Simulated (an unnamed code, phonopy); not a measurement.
## MgO (Periclase): B_T against temperature, fitted and tested on a withheld row

The database entry behind the starting cell differs from later determinations by our own check (about 0.1 % long), so it need not match the best structure at ambient conditions.

System: MgO (Periclase), 1 Mg and 1 O in the cell, space group Fm-3m. Cell as run: a = 2.941, b = 2.941, c = 2.941 Å, angles 60.0, 60.0, 60.0°, 2 atoms. From the study “How MgO (Periclase, Fm-3m) expands on warming”.

Method: DFT LDA, scalar-relativistic, plane waves, PAW (unnamed code).

Phonopy-qha, vinet fit of F(V) at each temperature.

Computed values, one withheld:

```tsv
temperature (K)	B_T (GPa)
100	167.00
150	166.24
200	165.11
250	163.78
300	162.34
350	160.83
400	159.27
450	157.67
500	156.04
550	154.38
600	152.70
650	150.99
700	149.26
750	147.50
800	145.72
850	143.91
900	142.08
950	140.23
1000	?
1050	136.46
1100	134.53
1150	132.58
```

Q: Fit the rows given and predict the B_T at temperature = 1000 K.

**Law.** Once most modes are excited, both the growth of the volume and the vibrations' own part of the curvature go almost in proportion to T, so B_T is close to a straight line. Only rows from 300 K up are used. In symbols, B_T = c0 + c1 τ, τ = T/100 K, with B_T in GPa.

**Fit.** Least squares on 17 rows: the means are 7.08824 for τ and 148.617 for the value; the sums about the means are Sxx = 113.118 and Sxy = -396.611. So c1 = Sxy/Sxx = -3.5062 and c0 = 148.617 − c1 × 7.08824 = 173.47.

```tsv
temperature (K)	τ	computed	fit	computed − fit
300	3	162.34	162.951	-0.611
350	3.5	160.83	161.198	-0.368
400	4	159.27	159.445	-0.175
450	4.5	157.67	157.692	-0.022
500	5	156.04	155.939	0.101
550	5.5	154.38	154.186	0.194
600	6	152.70	152.433	0.267
650	6.5	150.99	150.680	0.310
700	7	149.26	148.927	0.333
750	7.5	147.50	147.173	0.327
800	8	145.72	145.420	0.300
850	8.5	143.91	143.667	0.243
900	9	142.08	141.914	0.166
950	9.5	140.23	140.161	0.069
1050	10.5	136.46	136.655	-0.195
1100	11	134.53	134.902	-0.372
1150	11.5	132.58	133.149	-0.569
```

The modulus falls by 3.51 GPa for each 100 K, 2.2 % of its value at 300 K.

**Prediction.** At temperature = 1000 K, τ = 10, so the law predicts 138.408 GPa. The computed value is 138.36 GPa, 0.048 below the prediction (under 0.1 % of it). The row lies between fitted rows, so this is an interpolation. The miss is smaller than the rms residual of the fit, 0.312.

Wall times in the study that this comes from, which may hold more runs than are used here (unnamed code, LDA, MgO, 2 atoms), all on 4 threads of Intel Xeon Platinum 8488C (Sapphire Rapids), shared host:

| run | k-mesh | cutoff | q-mesh | wall time |
| --- | --- | --- | --- | --- |
| SCF | 8×8×8 | 420 eV | – | 1.3 s |
| cell relaxation | 10×10×10 | 420 eV | – | 2.7 s |
| cell relaxation | 12×12×12 | 420 eV | – | 1 s |
| DFPT phonons and thermal expansion | 12×12×12 | 487.2 eV | 2×2×2 | 68 s |

[Logs are printed without paths, hosts, clocks, repeated set-up lines and the standing remarks that a program may print on its own settings, such as how far it seeks lower states.]

[Hosts, paths, dates, database ids (printed as entryN), source tags and the programs' standing remarks are cut or masked in the printed files.]

[A step with changed settings may run another functional than the one named; its input shows which.]

[Pressures of single members of a volume series are the stress at the run's cutoff; with an incomplete basis they can lie off −dE/dV of the same runs, and they are not shown converged.]
